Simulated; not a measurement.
# B_O in Al2O3 (R-3c), charge −1

Aim: the structure, spin and electronic states of B_O in Al2O3 (R-3c) with charge −1. The model is a cell of 80 host atoms with 1 O taken out and 1 B put in.

Calculated with an electronic-structure code; plane-wave PAW DFT, PBEsol; relaxation and single points of a defect supercell at fixed charge in a uniform background.

## 1. The starting structure

The cell holds 80 atoms: 32 Al, 47 O and 1 B. Cell: a = 10.278 Å, b = 10.278 Å, c = 10.278 Å, α = 55.3°, β = 55.3°, γ = 55.3°. It derives from Al2O3 (space group R-3c). Nearest the centre at fractional (0.625, 0.278, 0.472): B49 at 0.00 Å, Al2 at 1.86 Å, Al41 at 1.86 Å, Al53 at 1.97 Å, Al54 at 1.97 Å, O16 at 2.53 Å, O80 at 2.53 Å, O58 at 2.62 Å. The cell carries charge −1.

Known beforehand: the electronic dielectric constant, (3.29, 3.29, 3.26), and the static one, (9.66, 9.66, 11.75), from a response run on this crystal (DFPT, PBEsol) at that run's own cell.

The cell's shortest repeat is 9.5 Å.

The total moment is held at 2 μB.

## 2. Relaxing the atoms, PBEsol

Each atom starts 0.05 Å or so off its site in a random direction: a symmetric start keeps its symmetry, and would miss off-centre moves and Jahn–Teller distortions. Forces are taken at one point at (¼, ¼, ¼). The cell holds 1 electron more than the neutral one, with a uniform background that keeps it neutral on the whole. The moment is locked at 2 μB to get this spin state; other moments, where tried, are runs of their own.

Input file qm1_M2.relax/input.yaml:

```yaml
crystal:
  lattice:
    - [4.77330533, 2.75586912, 8.67524507]
    - [-4.77330533, 2.75586912, 8.67524507]
    - [0.0, -5.51173823, 8.67524507]
  atoms:
    - { symbol: Al, position: [0.3239766, 0.3239766, 0.3239766] }
    - { symbol: Al, position: [0.4260234, 0.4260234, 0.4260234] }
    - { symbol: Al, position: [0.0739766, 0.0739766, 0.0739766] }
    - { symbol: Al, position: [0.1760234, 0.1760234, 0.1760234] }
    - { symbol: O, position: [0.22208415, 0.02791585, 0.375] }
    - { symbol: O, position: [0.47208415, 0.125, 0.27791585] }
    - { symbol: O, position: [0.02791585, 0.375, 0.22208415] }
    - { symbol: O, position: [0.375, 0.22208415, 0.02791585] }
    - { symbol: O, position: [0.125, 0.27791585, 0.47208415] }
    - { symbol: O, position: [0.27791585, 0.47208415, 0.125] }
    - { symbol: Al, position: [0.3239766, 0.3239766, 0.8239766] }
    - { symbol: Al, position: [0.4260234, 0.4260234, 0.9260234] }
    - { symbol: Al, position: [0.0739766, 0.0739766, 0.5739766] }
    - { symbol: Al, position: [0.1760234, 0.1760234, 0.6760234] }
    - { symbol: O, position: [0.22208415, 0.02791585, 0.875] }
    - { symbol: O, position: [0.47208415, 0.125, 0.77791585] }
    - { symbol: O, position: [0.02791585, 0.375, 0.72208415] }
    - { symbol: O, position: [0.375, 0.22208415, 0.52791585] }
    - { symbol: O, position: [0.125, 0.27791585, 0.97208415] }
    - { symbol: O, position: [0.27791585, 0.47208415, 0.625] }
    - { symbol: Al, position: [0.3239766, 0.8239766, 0.3239766] }
    - { symbol: Al, position: [0.4260234, 0.9260234, 0.4260234] }
    - { symbol: Al, position: [0.0739766, 0.5739766, 0.0739766] }
    - { symbol: Al, position: [0.1760234, 0.6760234, 0.1760234] }
    - { symbol: O, position: [0.22208415, 0.52791585, 0.375] }
    - { symbol: O, position: [0.47208415, 0.625, 0.27791585] }
    - { symbol: O, position: [0.02791585, 0.875, 0.22208415] }
    - { symbol: O, position: [0.375, 0.72208415, 0.02791585] }
    - { symbol: O, position: [0.125, 0.77791585, 0.47208415] }
    - { symbol: O, position: [0.27791585, 0.97208415, 0.125] }
    - { symbol: Al, position: [0.3239766, 0.8239766, 0.8239766] }
    - { symbol: Al, position: [0.4260234, 0.9260234, 0.9260234] }
    - { symbol: Al, position: [0.0739766, 0.5739766, 0.5739766] }
    - { symbol: Al, position: [0.1760234, 0.6760234, 0.6760234] }
    - { symbol: O, position: [0.22208415, 0.52791585, 0.875] }
    - { symbol: O, position: [0.47208415, 0.625, 0.77791585] }
    - { symbol: O, position: [0.02791585, 0.875, 0.72208415] }
    - { symbol: O, position: [0.375, 0.72208415, 0.52791585] }
    - { symbol: O, position: [0.125, 0.77791585, 0.97208415] }
    - { symbol: O, position: [0.27791585, 0.97208415, 0.625] }
    - { symbol: Al, position: [0.8239766, 0.3239766, 0.3239766] }
    - { symbol: Al, position: [0.9260234, 0.4260234, 0.4260234] }
    - { symbol: Al, position: [0.5739766, 0.0739766, 0.0739766] }
    - { symbol: Al, position: [0.6760234, 0.1760234, 0.1760234] }
    - { symbol: O, position: [0.72208415, 0.02791585, 0.375] }
    - { symbol: O, position: [0.97208415, 0.125, 0.27791585] }
    - { symbol: O, position: [0.52791585, 0.375, 0.22208415] }
    - { symbol: O, position: [0.875, 0.22208415, 0.02791585] }
    - { symbol: B, position: [0.625, 0.27791585, 0.47208415] }
    - { symbol: O, position: [0.77791585, 0.47208415, 0.125] }
    - { symbol: Al, position: [0.8239766, 0.3239766, 0.8239766] }
    - { symbol: Al, position: [0.9260234, 0.4260234, 0.9260234] }
    - { symbol: Al, position: [0.5739766, 0.0739766, 0.5739766] }
    - { symbol: Al, position: [0.6760234, 0.1760234, 0.6760234] }
    - { symbol: O, position: [0.72208415, 0.02791585, 0.875] }
    - { symbol: O, position: [0.97208415, 0.125, 0.77791585] }
    - { symbol: O, position: [0.52791585, 0.375, 0.72208415] }
    - { symbol: O, position: [0.875, 0.22208415, 0.52791585] }
    - { symbol: O, position: [0.625, 0.27791585, 0.97208415] }
    - { symbol: O, position: [0.77791585, 0.47208415, 0.625] }
    - { symbol: Al, position: [0.8239766, 0.8239766, 0.3239766] }
    - { symbol: Al, position: [0.9260234, 0.9260234, 0.4260234] }
    - { symbol: Al, position: [0.5739766, 0.5739766, 0.0739766] }
    - { symbol: Al, position: [0.6760234, 0.6760234, 0.1760234] }
    - { symbol: O, position: [0.72208415, 0.52791585, 0.375] }
    - { symbol: O, position: [0.97208415, 0.625, 0.27791585] }
    - { symbol: O, position: [0.52791585, 0.875, 0.22208415] }
    - { symbol: O, position: [0.875, 0.72208415, 0.02791585] }
    - { symbol: O, position: [0.625, 0.77791585, 0.47208415] }
    - { symbol: O, position: [0.77791585, 0.97208415, 0.125] }
    - { symbol: Al, position: [0.8239766, 0.8239766, 0.8239766] }
    - { symbol: Al, position: [0.9260234, 0.9260234, 0.9260234] }
    - { symbol: Al, position: [0.5739766, 0.5739766, 0.5739766] }
    - { symbol: Al, position: [0.6760234, 0.6760234, 0.6760234] }
    - { symbol: O, position: [0.72208415, 0.52791585, 0.875] }
    - { symbol: O, position: [0.97208415, 0.625, 0.77791585] }
    - { symbol: O, position: [0.52791585, 0.875, 0.72208415] }
    - { symbol: O, position: [0.875, 0.72208415, 0.52791585] }
    - { symbol: O, position: [0.625, 0.77791585, 0.97208415] }
    - { symbol: O, position: [0.77791585, 0.97208415, 0.625] }
  host:
    repeats: [2, 2, 2]
    atoms:
      - { symbol: Al, position: [0.6479532, 0.6479532, 0.6479532] }
      - { symbol: Al, position: [0.8520468, 0.8520468, 0.8520468] }
      # ... 8 more atoms of the perfect host
total_charge: -1
basis:
  ecutwfc: 420
  xc_grid: 2
hamiltonian:
  xc: pbesol
  pseudopotentials: { kind: paw, paw: { folder: soft_1 }, xc_functional: pbe }
kpoints:
  mp_grid: { grid: [1, 1, 1], shift: [0.25, 0.25, 0.25] }
magnetization:
  spin_polarized: true
  initial_magnetization: 2
  spin_locking: { lock_magnetization: hard }
scf:
  occupations: { method: fixed }
  max_iter: 60
output:
  forces: true
  charged_corrections:
    epsilon: [3.29, 3.29, 3.26]
    static_epsilon: [9.66, 9.66, 11.75]
    defect_position: [0.625, 0.277916, 0.472084]
relax:
  f_tol: 0.02
  max_steps: 80
  random_displacement: { amplitude: 0.05, seed: 8205 }
checkpoint:
  write: "../qm1_M2.relax.run"
  compress: false
  write_wavefunctions: true
  write_every: 100000
```

The run is started by

```
$ dft run input.yaml --threads 4 --pin off --max-ram 7536MiB --backend cpu --events-out ev --progress --plain --runs-dir out
```

Numbers of over 12 decimals in the logs are rounded to 6 here.

The program printed:

```text
[... repeated set-up lines and file paths are left out, and long positions are rounded to six places ...]
Engine: dft, aarch64-unknown-linux-gnu
Pseudopotentials: kind: paw
Pseudopotential: Al, paw, valence charge 3, recommended cutoff 420 eV (normal), soft_1/Al.paw
Pseudopotential: O, paw, valence charge 6, recommended cutoff 420 eV (normal), soft_1/O.paw
Pseudopotential: B, paw, valence charge 3, recommended cutoff 420 eV (normal), soft_1/B.paw
Functional definition: PBEsol
  exchange = pbesol_x
  correlation = pbesol_c
Crystal: 80 atoms, lattice volume = 684.717 Å³
Basis set: ecut = 420 eV, 13355 PW (Γ), exchange–correlation on 144×144×144 points (8 copies of the dense FFT grid, shifted against one another)
Bands: 272, of which v1, the nominal top of the filled ones, is band 191 counted from 1 (190 counted from 0)
Symmetry: 1 space group operations
k-points: 1
Non-local potential: Al, projectors of the file, l = 0: 2, l = 1: 2, l = 2: 1
Non-local potential: O, projectors of the file, l = 0: 2, l = 1: 2, l = 2: 1
Non-local potential: B, projectors of the file, l = 0: 2, l = 1: 2, l = 2: 1
PAW form: soft (Blöchl's): semilocal exchange-correlation on the pseudo side does not see the compensation charge
PAW frozen core: Al, regenerated for the run's functional, and the local potential with it (the file was generated under x = pbe(κ = 0.804, μ = 0.219515), c = pbe(β = 0.066725))
PAW frozen core: O, regenerated for the run's functional, and the local potential with it (the file was generated under x = pbe(κ = 0.804, μ = 0.219515), c = pbe(β = 0.066725))
PAW frozen core: B, regenerated for the run's functional, and the local potential with it (the file was generated under x = pbe(κ = 0.804, μ = 0.219515), c = pbe(β = 0.066725))
PAW one-centre angular grid: Al, 110 points (default); XC on 64 Gauss nodes
PAW one-centre angular grid: O, 110 points (default); XC on 64 Gauss nodes
PAW one-centre angular grid: B, 110 points (default); XC on 64 Gauss nodes
Initial density: superposition of atomic densities (chi_scale 0.1, normalization cell, long waves kept (reshape's long-wave potential 0.36 eV rms))
Starting moments: Σ|m| = 2 μB on 80 of 80 sites
Initial wavefunctions: pseudopotential atomic-orbital guess
Functional: x = pbesol(κ = 0.804, μ = 0.123457), c = pbesol(β = 0.046)
SCF iter   1: F=—  HF=-43429.719833 eV  |F-HF|=—  |Δ(HF+E_count)|=         —  Δρ=5.82e-2 (↑5.82e-2 ↓5.48e-2)  dr2=1.08e2  dr2_m=3.22e-1  M=2.000 μB ∫|m|=2.012 μB  β_m=0.30  ethr=3.10e-3  ⟨swp⟩=5.0  Hψ=1678  notcnv=0  defer=156
preconditioner: auto → Resta (q_TF=auto, 2.475 Å⁻¹)  ε∞=3.4  [insulator: Δε(μ)=0.049 eV  Ē_g=17.970 eV  n_scr=174 (ndim 8)  ℏωp=27.7 eV  f_vac=0.000  ε∞_Penn≈3.4]
spin=Collinear: Resta preconditioning applied to the charge; magnetization (m = ρ↑ − ρ↓) channel mixes plain (no charge-response kernel on spin).
SCF iter   2: F=—  HF=-43408.529057 eV  |F-HF|=—  |Δ(HF+E_count)|=    2.12e1  Δρ=3.12e-2 (↑3.12e-2 ↓2.91e-2)  dr2=3.04e1  dr2_m=3.41e-1  M=2.000 μB ∫|m|=2.016 μB  β_m=0.46  ethr=3.10e-3  ⟨swp⟩=2.5  Hψ=899  notcnv=0  defer=158
SCF iter   3: F=—  HF=-43400.426175 eV  |F-HF|=—  |Δ(HF+E_count)|=    8.10e0  Δρ=1.21e-2 (↑1.21e-2 ↓1.14e-2)  dr2=2.46e0  dr2_m=3.28e-2  M=2.000 μB ∫|m|=2.040 μB  β_m=0.66  ethr=3.10e-3  ⟨swp⟩=2.5  Hψ=855  notcnv=0  defer=158
SCF iter   4: F=—  HF=-43400.007264 eV  |F-HF|=—  |Δ(HF+E_count)|=   4.19e-1  Δρ=4.05e-3 (↑3.78e-3 ↓4.05e-3)  dr2=3.96e-1  dr2_m=2.63e-3  M=2.000 μB ∫|m|=2.062 μB  β_m=0.58  ethr=6.44e-4  ⟨swp⟩=4.0  Hψ=921  notcnv=0  defer=158
SCF iter   5: F=—  HF=-43399.919934 eV  |F-HF|=—  |Δ(HF+E_count)|=   8.73e-2  Δρ=1.20e-3 (↑1.20e-3 ↓1.17e-3)  dr2=4.88e-2  dr2_m=5.91e-4  M=2.000 μB ∫|m|=2.061 μB  β_m=0.76  ethr=1.04e-4  ⟨swp⟩=3.0  Hψ=892  notcnv=0  defer=158
SCF iter   6: F=—  HF=-43399.914234 eV  |F-HF|=—  |Δ(HF+E_count)|=   5.70e-3  Δρ=6.59e-4 (↑6.27e-4 ↓6.59e-4)  dr2=7.54e-3  dr2_m=9.86e-5  M=2.000 μB ∫|m|=2.058 μB  β_m=0.67  ethr=1.28e-5  ⟨swp⟩=3.0  Hψ=676  notcnv=0  defer=158
SCF iter   7: F=—  HF=-43399.913584 eV  |F-HF|=—  |Δ(HF+E_count)|=   6.50e-4  Δρ=1.33e-4 (↑1.24e-4 ↓1.33e-4)  dr2=2.60e-4  dr2_m=2.92e-5  M=2.000 μB ∫|m|=2.057 μB  β_m=0.84  ethr=1.97e-6  ⟨swp⟩=2.0  Hψ=858  notcnv=0  defer=158
SCF iter   8: F=—  HF=-43399.913809 eV  |F-HF|=—  |Δ(HF+E_count)|=   2.25e-4  Δρ=6.23e-5 (↑5.99e-5 ↓6.23e-5)  dr2=7.24e-5  dr2_m=4.56e-7  M=2.000 μB ∫|m|=2.057 μB  β_m=0.72  ethr=6.80e-8  ⟨swp⟩=2.0  Hψ=725  notcnv=0  defer=158
SCF iter   9: F=-43399.913797 eV  HF=-43399.913797 eV  |F-HF|=5.51e-7  |Δ(HF+E_count)|=   1.11e-5  Δρ=1.40e-5 (↑1.18e-5 ↓1.40e-5)  dr2=3.49e-6  dr2_m=1.02e-7  M=2.000 μB ∫|m|=2.057 μB  ethr=2.62e-9  ⟨swp⟩=2.0  Hψ=1669  notcnv=0
SCF 1 converged in 9 iterations: F = -43399.913797 eV  dr2 = 3.49e-6
  greatest PAW one-centre occupation: 0.862 electrons in one spin orbital (limit 2), on the O atom at site 79 (counted from 0), in its partial waves of l = 0
relax step   1: F+E_penalty+E_count = -43399.91379692 eV  Δ(F+E_penalty+E_count) = +0.000e0 eV  max|allowed force component| = 2.952e0 eV/Å  Δτ_max = 0.0000 Å  (9 SCF iters, dr2 threshold 1.00e-5 eV, accepted)
[... the SCF cycles and remarks between the steps are left out from here to the last step ...]
relax step   2: F+E_penalty+E_count = -43401.66475571 eV  Δ(F+E_penalty+E_count) = -1.751e0 eV  max|allowed force component| = 1.301e0 eV/Å  Δτ_max = 0.0964 Å  (6 SCF iters, dr2 threshold 1.00e-4 eV, accepted)
relax step   3: F+E_penalty+E_count = -43402.60407871 eV  Δ(F+E_penalty+E_count) = -9.393e-1 eV  max|allowed force component| = 2.819e-1 eV/Å  Δτ_max = 0.1017 Å  (6 SCF iters, dr2 threshold 1.00e-4 eV, accepted)
relax step   4: F+E_penalty+E_count = -43402.62543247 eV  Δ(F+E_penalty+E_count) = -2.135e-2 eV  max|allowed force component| = 8.438e-2 eV/Å  Δτ_max = 0.0407 Å  (6 SCF iters, dr2 threshold 4.97e-6 eV, accepted)
relax step   5: F+E_penalty+E_count = -43402.62861214 eV  Δ(F+E_penalty+E_count) = -3.180e-3 eV  max|allowed force component| = 6.367e-3 eV/Å  Δτ_max = 0.0085 Å  (6 SCF iters, dr2 threshold 4.45e-7 eV, accepted)
iter 1 solved again at ethr=1.05e-11 eV; its pass at ethr=3.10e-3 eV (dr2=4.01e-8 eV) is discarded
SCF iter   1: F=—  HF=-43402.628612 eV  |F-HF|=—  |Δ(HF+E_count)|=         —  Δρ=1.60e-6 (↑1.45e-6 ↓1.60e-6)  dr2=4.03e-8  dr2_m=1.86e-9  M=2.000 μB ∫|m|=2.070 μB  β_m=0.30  ethr=1.05e-11  ⟨swp⟩=1.0  Hψ=1236  notcnv=0  defer=151
SCF iter   2: F=-43402.628612 eV  HF=-43402.628612 eV  |F-HF|=6.55e-11  |Δ(HF+E_count)|=   3.70e-9  Δρ=9.09e-7 (↑7.68e-7 ↓9.09e-7)  dr2=1.19e-8  dr2_m=1.14e-9  M=2.000 μB ∫|m|=2.070 μB  ethr=1.05e-11  ⟨swp⟩=2.0  Hψ=934  notcnv=0
SCF 6 converged in 2 iterations: F = -43402.628612 eV  dr2 = 1.19e-8
relax step   6: F+E_penalty+E_count = -43402.62861216 eV  Δ(F+E_penalty+E_count) = -1.521e-8 eV  max|allowed force component| = 6.377e-3 eV/Å  Δτ_max = 0.0000 Å  (2 SCF iters, accepted)
NSCF: frozen V_eff on 1 k-points
the band table was solved once a step of the walk had ended and its energy, with any forces and stress, was formed, with the checks that follow a solve (2822 applications of the Hamiltonian). They found nothing against the state; [...]
SCF converged after 2 iterations
Magnetization: 2.0000 μB (192.0000 up, 190.0000 down)
Absolute magnetization: 2.0738 μB (∫|ρ↑−ρ↓|, with the PAW one-centre terms)
Spin contamination: 0.0054 ħ² per cell (⟨S²⟩ above its minimum at these occupations)
Per-site moments (μB) at R_I (Å): [(7.430531554112777e-5, 0.757922), (0.015344, 0.771915), (9.986497133897007e-6, 0.765206), [... 77 left out ...]
Free energy (F): -43402.628612 eV
Harris-Foulkes:  -43402.628612 eV  (|F-HF|=6.55e-11)
Internal energy: -43402.628612 eV  (E = F + TS)
E sigma→0 (E₀):  -43402.628612 eV
Fermi energy:    11.199504 (↑ 11.199504, ↓ 10.693473) eV
--- Per-component energies (eV) ---
  E_band       = 475.008498
  E_kinetic    = 9000.536660
  E_local      = -15598.933232  (includes V_loc(G=0)·N_el)
  E_nonlocal   = 2792.390329
  E_hartree    = 5924.562207
  E_xc         = -4654.626582
  E_vxc        = -5378.355055  (∫ρ·V_xc dr)
  E_paw        = -22101.314421  (= ΣΔE_a)
  E_vpaw       = -2189.790182  (= ΣTr[D̂ρ^β])
  E_aug_tail   = 0.037321  (compensation charges beyond the density's cutoff)
  E_ewald      = -18767.566586
  E_core_change = 2.285693  (= ΣΔE_core)
  E_smearing   = -0.000000  (= −TS)
  E_closure    = -0.000000  (closes the sum)
  E_deformation_potential = -18.612790  (in the stress; not in F)
  Σ components = -43402.628612   (vs F -43402.628612, Δ=0.00e0)
--- Forces (eV/Å), atoms counted from 1 ---
  atom   1  Al    -0.00166499    -0.00033113    -0.00079199
  atom   2  Al    -0.00094182    -0.00071678     0.00376722
  [... 13 atoms left out ...]
  atom  16  O     -0.00216918     0.00136517     0.00019903
  [... 1 atom left out ...]
  atom  18  O     -0.00288276    -0.00089634    -0.00021817
  [... 22 atoms left out ...]
  atom  41  Al     0.00152940     0.00054887    -0.00130334
  [... 3 atoms left out ...]
  atom  45  O      0.00197048     0.00007937    -0.00066953
  [... 3 atoms left out ...]
  atom  49  B     -0.00637680     0.00469987    -0.00378234
  [... 3 atoms left out ...]
  atom  53  Al     0.00135143     0.00000339    -0.00365614
  atom  54  Al    -0.00071480     0.00007499     0.00225020
  [... 3 atoms left out ...]
  atom  58  O      0.00119847    -0.00135318    -0.00090348
  [... 21 atoms left out ...]
  atom  80  O      0.00030007     0.00043584     0.00071217
  max |Σ_I F_I| component: 4.54e-5 eV/Å
--- Charged-cell corrections in eV (Makov–Payne, q = -1.000 e, ε = [9.660, 9.660, 11.750]) ---
  F (periodic)     = -43402.628612  (uncorrected; the corrections below are reported, never added to it)
  E_corr1          = +0.228800  (monopole, q²α_M/2ε̄L, of the cell on which ε is isotropic)
  F Makov-Payne    = -43402.399812  (F + E_corr1; no measured alignment; for a localised charge, not one spread in a band: unchecked)
  no potential alignment in this run, which stands beside a crystal: run the host's input off dft write-host-input, and read the two finished runs by dft place-levels (neither reads a slab, a wire or a sheet, whose cell leaves a vacuum)
--- Band table (eV) ---
  k-point 0 ↑: bands = ["-11.6126", "-11.0896", "-10.6745", "-10.6596", [... 264 left out ...] "20.5288", "20.5616", "20.6404", "20.6706"]
  k-point 0 ↓: bands = ["-11.6055", "-11.0814", "-10.6714", "-10.6540", [... 264 left out ...] "20.5710", "20.6002", "20.6566", "20.6881"]
--- Relaxed structure (6 steps of the walk, 6 accepted, 0 SCFs on fresh bases) ---
  F+E_penalty+E_count = -43402.62861216 eV   max|allowed force component| = 6.377e-3 eV/Å
  atoms:
    - { symbol: Al, position: [0.322281, 0.320757, 0.325084] }
    - { symbol: Al, position: [0.408900, 0.431432, 0.429425] }
    [... 13 atoms left out ...]
    - { symbol: O, position: [0.467673, 0.120836, 0.785038] }
    [... 1 atom left out ...]
    - { symbol: O, position: [0.360887, 0.218371, 0.530645] }
    [... 22 atoms left out ...]
    - { symbol: Al, position: [0.840209, 0.321172, 0.319120] }
    [... 3 atoms left out ...]
    - { symbol: O, position: [0.720736, 0.024186, 0.376775] }
    [... 3 atoms left out ...]
    - { symbol: B, position: [0.624568, 0.287617, 0.462976] }
    [... 3 atoms left out ...]
    - { symbol: Al, position: [0.559856, 0.081261, 0.576120] }
    - { symbol: Al, position: [0.689239, 0.174497, 0.669353] }
    [... 3 atoms left out ...]
    - { symbol: O, position: [0.888218, 0.219964, 0.532191] }
    [... 21 atoms left out ...]
    - { symbol: O, position: [0.781410, 0.965572, 0.629751] }
```

Run time: 1.7 min. Hardware: 4 threads of Arm Neoverse V1, shared host; peak memory 2.3 GiB.

The steps of the relaxation:

```
step  energy less that of the first step (eV)  largest force component (eV/Å)
   1                                   0.0000                          2.9521
   2                                  -1.7510                          1.3010
   3                                  -2.6903                          0.2819
   4                                  -2.7116                          0.0844
   5                                  -2.7148                          0.0064
   6                                  -2.7148                          0.0064
```

The atoms that moved most (Å, from the sites as typed, ahead of the random displacement, the mean shift of all atoms taken out):

```
atom      dx      dy      dz  length
 O58   0.073   0.015   0.132   0.152
 O18  -0.050  -0.056  -0.132   0.152
Al41   0.091   0.072   0.073   0.137
 Al2  -0.108  -0.043  -0.073   0.137
Al54   0.070   0.077   0.042   0.113
Al53  -0.102  -0.022  -0.042   0.113
 O47  -0.052   0.027  -0.090   0.108
 O65   0.002   0.058   0.090   0.107
```

The largest force component ends at 0.0064 eV/Å, within the tolerance of 0.02 eV/Å. The energy fell by 2.71 eV, counted from the randomly displaced start.

Neighbours of B49 at the end:

```
atom  distance (Å)
Al41         1.944
 Al2         1.944
Al54         2.053
Al53         2.053
 O80         2.667
 O16         2.668
 O65         2.777
 O47         2.778
 O45         2.790
 O57         2.790
 O58         2.796
 O18         2.797
```

(Continued in part 2 of 2.)

[Logs are printed without paths, hosts, clocks, repeated set-up lines and the standing remarks that a program may print on its own settings, such as how far it seeks lower states.]

[Hosts, paths, dates, database ids (printed as entryN), source tags and the programs' standing remarks are cut or masked in the printed files.]

[A defect's name tells the site on which it was built; relaxed atoms can leave that site.]

[For some hosts the program warned that the k-mesh of the response run may be too coarse for force constants and the static dielectric constant; such warnings are not shown here.]
